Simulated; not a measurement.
**H_i (4-fold void) (0) in a 72-atom cell of MgS (F-43m)**

One charge state (0) of a hydrogen interstitial in MgS (F-43m), run in a cell of 72 host atoms with 1 H put in.

Program: an electronic-structure code. Level of theory: plane-wave PAW DFT, PBEsol; relaxation and single points of a defect supercell. Results are calculated unless marked as measured.

### 1. Set-up

The cell holds 73 atoms: 36 Mg, 36 S and 1 H. Cell: a = 11.989 Å, b = 11.989 Å, c = 15.985 Å, α = 60.0°, β = 60.0°, γ = 60.0°. It derives from MgS (space group F-43m). Nearest the centre at fractional (0.250, 0.250, 0.688): H73 at 0.00 Å, Mg37 at 2.45 Å, Mg39 at 2.45 Å, Mg15 at 2.45 Å, Mg31 at 2.45 Å, S30 at 2.83 Å, S14 at 2.83 Å, S8 at 2.83 Å.

Structure file:

```xyz
73
Lattice="0.0000 8.4773 8.4773 8.4773 0.0000 8.4773 11.3031 11.3031 0.0000" Properties=species:S:1:pos:R:3 pbc="T T T"
Mg    0.0000    0.0000    0.0000
S     1.4129    1.4129    1.4129
Mg    2.8258    2.8258    0.0000
S     4.2386    4.2386    1.4129
Mg    5.6515    5.6515    0.0000
S     7.0644    7.0644    1.4129
Mg    8.4773    8.4773    0.0000
S     9.8902    9.8902    1.4129
Mg    2.8258    0.0000    2.8258
S     4.2386    1.4129    4.2386
Mg    5.6515    2.8258    2.8258
S     7.0644    4.2386    4.2386
Mg    8.4773    5.6515    2.8258
S     9.8902    7.0644    4.2386
Mg   11.3031    8.4773    2.8258
S    12.7159    9.8902    4.2386
Mg    5.6515    0.0000    5.6515
S     7.0644    1.4129    7.0644
Mg    8.4773    2.8258    5.6515
S     9.8902    4.2386    7.0644
Mg   11.3031    5.6515    5.6515
S    12.7159    7.0644    7.0644
Mg   14.1288    8.4773    5.6515
S    15.5417    9.8902    7.0644
Mg    0.0000    2.8258    2.8258
S     1.4129    4.2386    4.2386
Mg    2.8258    5.6515    2.8258
S     4.2386    7.0644    4.2386
Mg    5.6515    8.4773    2.8258
S     7.0644    9.8902    4.2386
Mg    8.4773   11.3031    2.8258
S     9.8902   12.7159    4.2386
Mg    2.8258    2.8258    5.6515
S     4.2386    4.2386    7.0644
Mg    5.6515    5.6515    5.6515
S     7.0644    7.0644    7.0644
Mg    8.4773    8.4773    5.6515
S     9.8902    9.8902    7.0644
Mg   11.3031   11.3031    5.6515
S    12.7159   12.7159    7.0644
Mg    5.6515    2.8258    8.4773
S     7.0644    4.2386    9.8902
Mg    8.4773    5.6515    8.4773
S     9.8902    7.0644    9.8902
Mg   11.3031    8.4773    8.4773
S    12.7159    9.8902    9.8902
Mg   14.1288   11.3031    8.4773
S    15.5417   12.7159    9.8902
Mg    0.0000    5.6515    5.6515
S     1.4129    7.0644    7.0644
Mg    2.8258    8.4773    5.6515
S     4.2386    9.8902    7.0644
Mg    5.6515   11.3031    5.6515
S     7.0644   12.7159    7.0644
Mg    8.4773   14.1288    5.6515
S     9.8902   15.5417    7.0644
Mg    2.8258    5.6515    8.4773
S     4.2386    7.0644    9.8902
Mg    5.6515    8.4773    8.4773
S     7.0644    9.8902    9.8902
Mg    8.4773   11.3031    8.4773
S     9.8902   12.7159    9.8902
Mg   11.3031   14.1288    8.4773
S    12.7159   15.5417    9.8902
Mg    5.6515    5.6515   11.3031
S     7.0644    7.0644   12.7159
Mg    8.4773    8.4773   11.3031
S     9.8902    9.8902   12.7159
Mg   11.3031   11.3031   11.3031
S    12.7159   12.7159   12.7159
Mg   14.1288   14.1288   11.3031
S    15.5417   15.5417   12.7159
H     9.8902    9.8902    4.2386
```

Known beforehand: the electronic dielectric constant, 4.14, and the static one, 6.69, computed on the host (DFPT, PBEsol).

The cell's shortest repeat is 12.0 Å.

The total moment is held at 1 μB.

### 2. Relaxing the atoms, PBEsol

Random displacements of about 0.03 Å break the site symmetry at the start, so that the relaxation can reach a distorted minimum if there is one. Forces are taken at one point at (¼, ¼, ¼). The electron count is odd, so at least one spin is unpaired; this run locks the moment at 1 μB.

File q0_M1.relax/input.yaml:

```yaml
crystal:
  lattice:
    - [0.0, 2.8257662, 2.8257662]
    - [2.8257662, 0.0, 2.8257662]
    - [2.8257662, 2.8257662, 0.0]
  atoms:
    - { symbol: Mg, position: [0.0, 0.0, 0.0] }
    - { symbol: S, position: [0.25, 0.25, 0.25] }
  supercell: [3, 3, 4]
  defects: [{ interstitial: { symbol: H, position: [0.25, 0.25, 0.6875] } }]
basis:
  ecutwfc: 420
  xc_grid: 2
hamiltonian:
  xc: pbesol
kpoints:
  mp_grid: { grid: [1, 1, 1], shift: [0.25, 0.25, 0.25] }
magnetization:
  spin_polarized: true
  initial_magnetization: 1
  spin_locking: { lock_magnetization: hard }
scf:
  occupations: { method: fixed }
  max_iter: 60
output:
  forces: true
  charged_corrections: { epsilon: 4.14, static_epsilon: 6.69 }
relax:
  f_tol: 0.03
  max_steps: 80
  random_displacement: { amplitude: 0.03, seed: 613 }
checkpoint:
  write: "../q0_M1.relax.run"
  compress: false
  write_wavefunctions: true
  write_every: 100000
```

The run is started by

```sh
> dft run input.yaml --threads 4 --pin off --max-ram 6594MiB --backend cpu --events-out ev --progress --plain --runs-dir out
```

Numbers of over 12 decimals in the logs are rounded to 6 here.

The program printed:

```text
[... repeated set-up lines and file paths are left out, and long positions are rounded to six places ...]
Engine: dft, aarch64-unknown-linux-gnu
Pseudopotentials: kind: paw
Pseudopotential: Mg, paw, valence charge 10, recommended cutoff 420 eV (normal), Mg.paw
Pseudopotential: S, paw, valence charge 6, recommended cutoff 420 eV (normal), S.paw
Pseudopotential: H, paw, valence charge 1, recommended cutoff 420 eV (normal), H.paw
Functional definition: PBEsol
  exchange = pbesol_x
  correlation = pbesol_c
Crystal: 73 atoms, lattice volume = 1624.580 Å³
Basis set: ecut = 420 eV, 31637 PW (Γ), exchange–correlation on 162×162×216 points (8 copies of the dense FFT grid, shifted against one another)
Bands: 362, of which v1, the nominal top of the filled ones, is band 289 counted from 1 (288 counted from 0)
Symmetry: 1 space group operations
k-points: 1
Non-local potential: Mg, projectors of the file, l = 0: 3, l = 1: 2, l = 2: 1
Non-local potential: S, projectors of the file, l = 0: 2, l = 1: 2, l = 2: 2
Non-local potential: H, projectors of the file, l = 0: 2, l = 1: 1
PAW form: soft (Blöchl's): semilocal exchange-correlation on the pseudo side does not see the compensation charge
PAW frozen core: Mg, regenerated for the run's functional, and the local potential with it (the file was generated under x = pbe(κ = 0.804, μ = 0.219515), c = pbe(β = 0.066725))
PAW frozen core: S, regenerated for the run's functional, and the local potential with it (the file was generated under x = pbe(κ = 0.804, μ = 0.219515), c = pbe(β = 0.066725))
PAW one-centre angular grid: Mg, 110 points (default); XC on 64 Gauss nodes
PAW one-centre angular grid: S, 110 points (default); XC on 64 Gauss nodes
PAW one-centre angular grid: H, 110 points (default); XC on 64 Gauss nodes
Initial density: superposition of atomic densities (chi_scale 0.1, normalization cell, long waves kept (reshape's long-wave potential 0.03 eV rms))
Starting moments: Σ|m| = 1 μB on 73 of 73 sites
Initial wavefunctions: pseudopotential atomic-orbital guess
Functional: x = pbesol(κ = 0.804, μ = 0.123457), c = pbesol(β = 0.046)
SCF iter   1: F=—  HF=-100808.243282 eV  |F-HF|=—  |Δ(HF+E_count)|=         —  Δρ=1.84e-2 (↑1.75e-2 ↓1.84e-2)  dr2=1.93e1  dr2_m=1.76e-1  M=1.000 μB ∫|m|=1.027 μB  β_m=0.30  ethr=3.10e-3  ⟨swp⟩=4.0  Hψ=2014  notcnv=0  defer=138
preconditioner: auto → Resta (q_TF=auto, 2.296 Å⁻¹)  ε∞=3.5  [insulator: Δε(μ)=0.963 eV  Ē_g=9.910 eV  n_scr=338 (ndim 8)  ℏωp=15.7 eV  f_vac=0.000  ε∞_Penn≈3.5]
spin=Collinear: Resta preconditioning applied to the charge; magnetization (m = ρ↑ − ρ↓) channel mixes plain (no charge-response kernel on spin).
SCF iter   2: F=—  HF=-100805.638921 eV  |F-HF|=—  |Δ(HF+E_count)|=    2.60e0  Δρ=1.30e-2 (↑1.24e-2 ↓1.30e-2)  dr2=9.88e0  dr2_m=1.07e-1  M=1.000 μB ∫|m|=1.031 μB  β_m=0.64  ethr=3.10e-3  ⟨swp⟩=2.0  Hψ=776  notcnv=0  defer=143
SCF iter   3: F=—  HF=-100804.120465 eV  |F-HF|=—  |Δ(HF+E_count)|=    1.52e0  Δρ=1.85e-3 (↑1.79e-3 ↓1.85e-3)  dr2=2.79e-1  dr2_m=3.72e-3  M=1.000 μB ∫|m|=1.057 μB  β_m=0.74  ethr=1.71e-3  ⟨swp⟩=2.5  Hψ=813  notcnv=0  defer=140
SCF iter   4: F=—  HF=-100804.183603 eV  |F-HF|=—  |Δ(HF+E_count)|=   6.31e-2  Δρ=5.24e-4 (↑5.16e-4 ↓5.24e-4)  dr2=1.64e-2  dr2_m=4.56e-5  M=1.000 μB ∫|m|=1.065 μB  β_m=0.87  ethr=4.83e-5  ⟨swp⟩=2.5  Hψ=1064  notcnv=0  defer=143
SCF iter   5: F=—  HF=-100804.199340 eV  |F-HF|=—  |Δ(HF+E_count)|=   1.57e-2  Δρ=1.38e-4 (↑1.37e-4 ↓1.38e-4)  dr2=1.04e-3  dr2_m=1.46e-6  M=1.000 μB ∫|m|=1.065 μB  β_m=0.84  ethr=2.84e-6  ⟨swp⟩=2.0  Hψ=1169  notcnv=0  defer=143
SCF iter   6: F=—  HF=-100804.200419 eV  |F-HF|=—  |Δ(HF+E_count)|=   1.08e-3  Δρ=3.60e-5 (↑3.49e-5 ↓3.60e-5)  dr2=7.07e-5  dr2_m=1.18e-6  M=1.000 μB ∫|m|=1.065 μB  β_m=0.92  ethr=1.80e-7  ⟨swp⟩=2.0  Hψ=1169  notcnv=0  defer=143
SCF iter   7: F=—  HF=-100804.200571 eV  |F-HF|=—  |Δ(HF+E_count)|=   1.52e-4  Δρ=6.56e-6 (↑6.56e-6 ↓6.10e-6)  dr2=3.21e-6  dr2_m=4.01e-8  M=1.000 μB ∫|m|=1.064 μB  β_m=0.96  ethr=3.90e-9  ⟨swp⟩=3.5  Hψ=1736  notcnv=0
SCF iter   8: F=-100804.200575 eV  HF=-100804.200575 eV  |F-HF|=7.97e-8  |Δ(HF+E_count)|=   3.88e-6  Δρ=1.83e-6 (↑1.83e-6 ↓1.76e-6)  dr2=2.90e-7  dr2_m=8.34e-10  M=1.000 μB ∫|m|=1.064 μB  ethr=5.57e-10  ⟨swp⟩=1.0  Hψ=1868  notcnv=0
SCF 1 converged in 8 iterations: F = -100804.200575 eV  dr2 = 2.90e-7
  greatest PAW one-centre occupation: 1.000 electrons in one spin orbital (limit 2), on the Mg atom at site 66 (counted from 0), in its partial waves of l = 0
relax step   1: F+E_penalty+E_count = -100804.20057532 eV  Δ(F+E_penalty+E_count) = +0.000e0 eV  max|allowed force component| = 3.882e-1 eV/Å  Δτ_max = 0.0000 Å  (8 SCF iters, dr2 threshold 2.25e-5 eV, accepted)
[... the SCF cycles and remarks between the steps are left out from here to the last step ...]
relax step   2: F+E_penalty+E_count = -100804.44780769 eV  Δ(F+E_penalty+E_count) = -2.472e-1 eV  max|allowed force component| = 1.631e-1 eV/Å  Δτ_max = 0.0489 Å  (5 SCF iters, dr2 threshold 9.42e-6 eV, accepted)
relax step   3: F+E_penalty+E_count = -100804.48996055 eV  Δ(F+E_penalty+E_count) = -4.215e-2 eV  max|allowed force component| = 1.525e-2 eV/Å  Δτ_max = 0.0312 Å  (5 SCF iters, dr2 threshold 1.66e-6 eV, accepted)
iter 1 solved again at ethr=1.99e-10 eV; its pass at ethr=3.10e-3 eV (dr2=1.15e-6 eV) is discarded
SCF iter   1: F=—  HF=-100804.489960 eV  |F-HF|=—  |Δ(HF+E_count)|=         —  Δρ=3.18e-6 (↑3.18e-6 ↓3.07e-6)  dr2=1.15e-6  dr2_m=6.98e-9  M=1.000 μB ∫|m|=1.066 μB  β_m=0.30  ethr=1.99e-10  ⟨swp⟩=1.0  Hψ=1756  notcnv=0  defer=136
SCF iter   2: F=—  HF=-100804.489961 eV  |F-HF|=—  |Δ(HF+E_count)|=   9.36e-8  Δρ=2.38e-6 (↑2.38e-6 ↓2.28e-6)  dr2=6.59e-7  dr2_m=4.18e-9  M=1.000 μB ∫|m|=1.066 μB  β_m=0.65  ethr=1.99e-10  ⟨swp⟩=1.0  Hψ=588  notcnv=0  defer=136
SCF iter   3: F=-100804.489961 eV  HF=-100804.489961 eV  |F-HF|=2.17e-8  |Δ(HF+E_count)|=   2.83e-7  Δρ=5.51e-7 (↑5.51e-7 ↓5.44e-7)  dr2=4.02e-8  dr2_m=1.18e-10  M=1.000 μB ∫|m|=1.066 μB  ethr=1.73e-11  ⟨swp⟩=2.0  Hψ=1934  notcnv=0
SCF 4 converged in 3 iterations: F = -100804.489961 eV  dr2 = 4.02e-8
relax step   4: F+E_penalty+E_count = -100804.48996086 eV  Δ(F+E_penalty+E_count) = -3.052e-7 eV  max|allowed force component| = 1.525e-2 eV/Å  Δτ_max = 0.0000 Å  (3 SCF iters, accepted)
NSCF: frozen V_eff on 1 k-points
the band table was solved once a step of the walk had ended and its energy, with any forces and stress, was formed, with the checks that follow a solve (3093 applications of the Hamiltonian). They found nothing against the state; [...]
SCF converged after 3 iterations
Magnetization: 1.0000 μB (289.0000 up, 288.0000 down)
Absolute magnetization: 1.0664 μB (∫|ρ↑−ρ↓|, with the PAW one-centre terms)
Spin contamination: 0.0030 ħ² per cell (⟨S²⟩ above its minimum at these occupations)
Per-site moments (μB) at R_I (Å): [(0.00115909, 1.007884), (0.000374064, 1.008170), (0.000122586, 1.008170), [... 70 left out ...]
Free energy (F): -100804.489961 eV
Harris-Foulkes:  -100804.489961 eV  (|F-HF|=2.17e-8)
Internal energy: -100804.489961 eV  (E = F + TS)
E sigma→0 (E₀):  -100804.489961 eV
Fermi energy:    3.398730 (↑ 3.398730, ↓ 3.114214) eV
--- Per-component energies (eV) ---
  E_band       = -13256.153799
  E_kinetic    = 6631.313524
  E_local      = -67681.813574  (includes V_loc(G=0)·N_el)
  E_nonlocal   = 4480.708279
  E_hartree    = 24491.188064
  E_xc         = -4529.012526
  E_vxc        = -4531.793364  (∫ρ·V_xc dr)
  E_paw        = -31153.904185  (= ΣΔE_a)
  E_vpaw       = -1136.944125  (= ΣTr[D̂ρ^β])
  E_aug_tail   = -0.001028  (compensation charges beyond the density's cutoff)
  E_ewald      = -33047.317732
  E_core_change = 4.349217  (= ΣΔE_core)
  E_smearing   = -0.000000  (= −TS)
  E_closure    = -0.000000  (closes the sum)
  Σ components = -100804.489961   (vs F -100804.489961, Δ=0.00e0)
--- Forces (eV/Å), atoms counted from 1 ---
  atom   1  Mg     0.00334761    -0.00456235    -0.00212937
  atom   2  S     -0.00875580    -0.00796663     0.00523822
  [... 11 atoms left out ...]
  atom  14  S      0.00339395     0.00348980     0.00174937
  atom  15  Mg     0.00258237    -0.00817182    -0.00749114
  atom  16  S      0.00617794     0.00012337     0.00400086
  [... 13 atoms left out ...]
  atom  30  S      0.00160955     0.00385447    -0.00398726
  atom  31  Mg    -0.00992381     0.00061991    -0.00807401
  atom  32  S      0.00348497     0.00821021    -0.00153685
  [... 4 atoms left out ...]
  atom  37  Mg    -0.01304009    -0.01524731     0.00639219
  atom  38  S      0.00347034    -0.00147869     0.00474070
  atom  39  Mg     0.00643794     0.00271301     0.00903092
  [... 33 atoms left out ...]
  atom  73  H      0.00111065    -0.00361102     0.00219467
  max |Σ_I F_I| component: 8.39e-5 eV/Å
--- Band table (eV) ---
  k-point 0 ↑: bands = ["-70.2764", "-70.2759", "-70.2741", "-70.2721", [... 354 left out ...] "10.6309", "10.7737", "10.8347", "10.8630"]
  k-point 0 ↓: bands = ["-70.2760", "-70.2759", "-70.2737", "-70.2716", [... 354 left out ...] "10.6372", "10.8005", "10.8525", "10.8723"]
--- Relaxed structure (4 steps of the walk, 4 accepted, 0 SCFs on fresh bases) ---
  F+E_penalty+E_count = -100804.48996086 eV   max|allowed force component| = 1.525e-2 eV/Å
  atoms:
    - { symbol: Mg, position: [-0.000574, -0.000769, 0.001115] }
    - { symbol: S, position: [0.083431, 0.083540, 0.062352] }
    [... 11 atoms left out ...]
    - { symbol: S, position: [0.081391, 0.418407, 0.561125] }
    - { symbol: Mg, position: [0.004711, 0.331718, 0.748623] }
    - { symbol: S, position: [0.081561, 0.418089, 0.813833] }
    [... 13 atoms left out ...]
    - { symbol: S, position: [0.418540, 0.081385, 0.560990] }
    - { symbol: Mg, position: [0.331880, 0.004643, 0.748579] }
    - { symbol: S, position: [0.418413, 0.081421, 0.813746] }
    [... 4 atoms left out ...]
    - { symbol: Mg, position: [0.331165, 0.331174, 0.504673] }
    - { symbol: S, position: [0.418516, 0.418394, 0.561212] }
    - { symbol: Mg, position: [0.331692, 0.331539, 0.748835] }
    [... 33 atoms left out ...]
    - { symbol: H, position: [0.250391, 0.247902, 0.688872] }
```

It took 2.7 min on 4 threads of Arm Neoverse V2, shared host; peak memory 5.7 GiB; 11 min of CPU time.

Relaxation path:

| step | energy less that of the first step (eV) | largest force component (eV/Å) |
| --- | --- | --- |
| 1 | 0.0000 | 0.3882 |
| 2 | -0.2472 | 0.1631 |
| 3 | -0.2894 | 0.0153 |
| 4 | -0.2894 | 0.0152 |

The atoms that moved most (Å, from the sites as typed, ahead of the random displacement, the mean shift of all atoms taken out):

| atom | dx | dy | dz | length |
| --- | --- | --- | --- | --- |
| Mg37 | 0.037 | 0.037 | -0.037 | 0.064 |
| Mg39 | -0.025 | -0.025 | -0.030 | 0.046 |
| Mg15 | -0.026 | 0.027 | 0.026 | 0.045 |
| Mg31 | 0.026 | -0.026 | 0.026 | 0.045 |
| S36 | 0.025 | 0.022 | -0.026 | 0.042 |
| S32 | 0.001 | 0.031 | -0.002 | 0.031 |
| S30 | -0.031 | 0.001 | -0.001 | 0.031 |
| S16 | 0.030 | 0.003 | -0.004 | 0.030 |

The largest force component ends at 0.0152 eV/Å, within the tolerance of 0.03 eV/Å. The energy fell by 0.29 eV, counted from the randomly displaced start.

Neighbours of H73 at the end:

| atom | distance (Å) |
| --- | --- |
| Mg31 | 2.381 |
| Mg39 | 2.397 |
| Mg37 | 2.404 |
| Mg15 | 2.405 |
| S32 | 2.836 |
| S8 | 2.841 |
| S16 | 2.855 |
| S30 | 2.857 |
| S38 | 2.871 |
| S14 | 2.877 |

(Part 1 of 2 ends here.)

[Logs are printed without paths, hosts, clocks, repeated set-up lines and the standing remarks that a program may print on its own settings, such as how far it seeks lower states.]

[Hosts, paths, dates, database ids (printed as entryN), source tags and the programs' standing remarks are cut or masked in the printed files.]

[A defect's name tells the site on which it was built; relaxed atoms can leave that site.]

[For some hosts the program warned that the k-mesh of the response run may be too coarse for force constants and the static dielectric constant; such warnings are not shown here.]
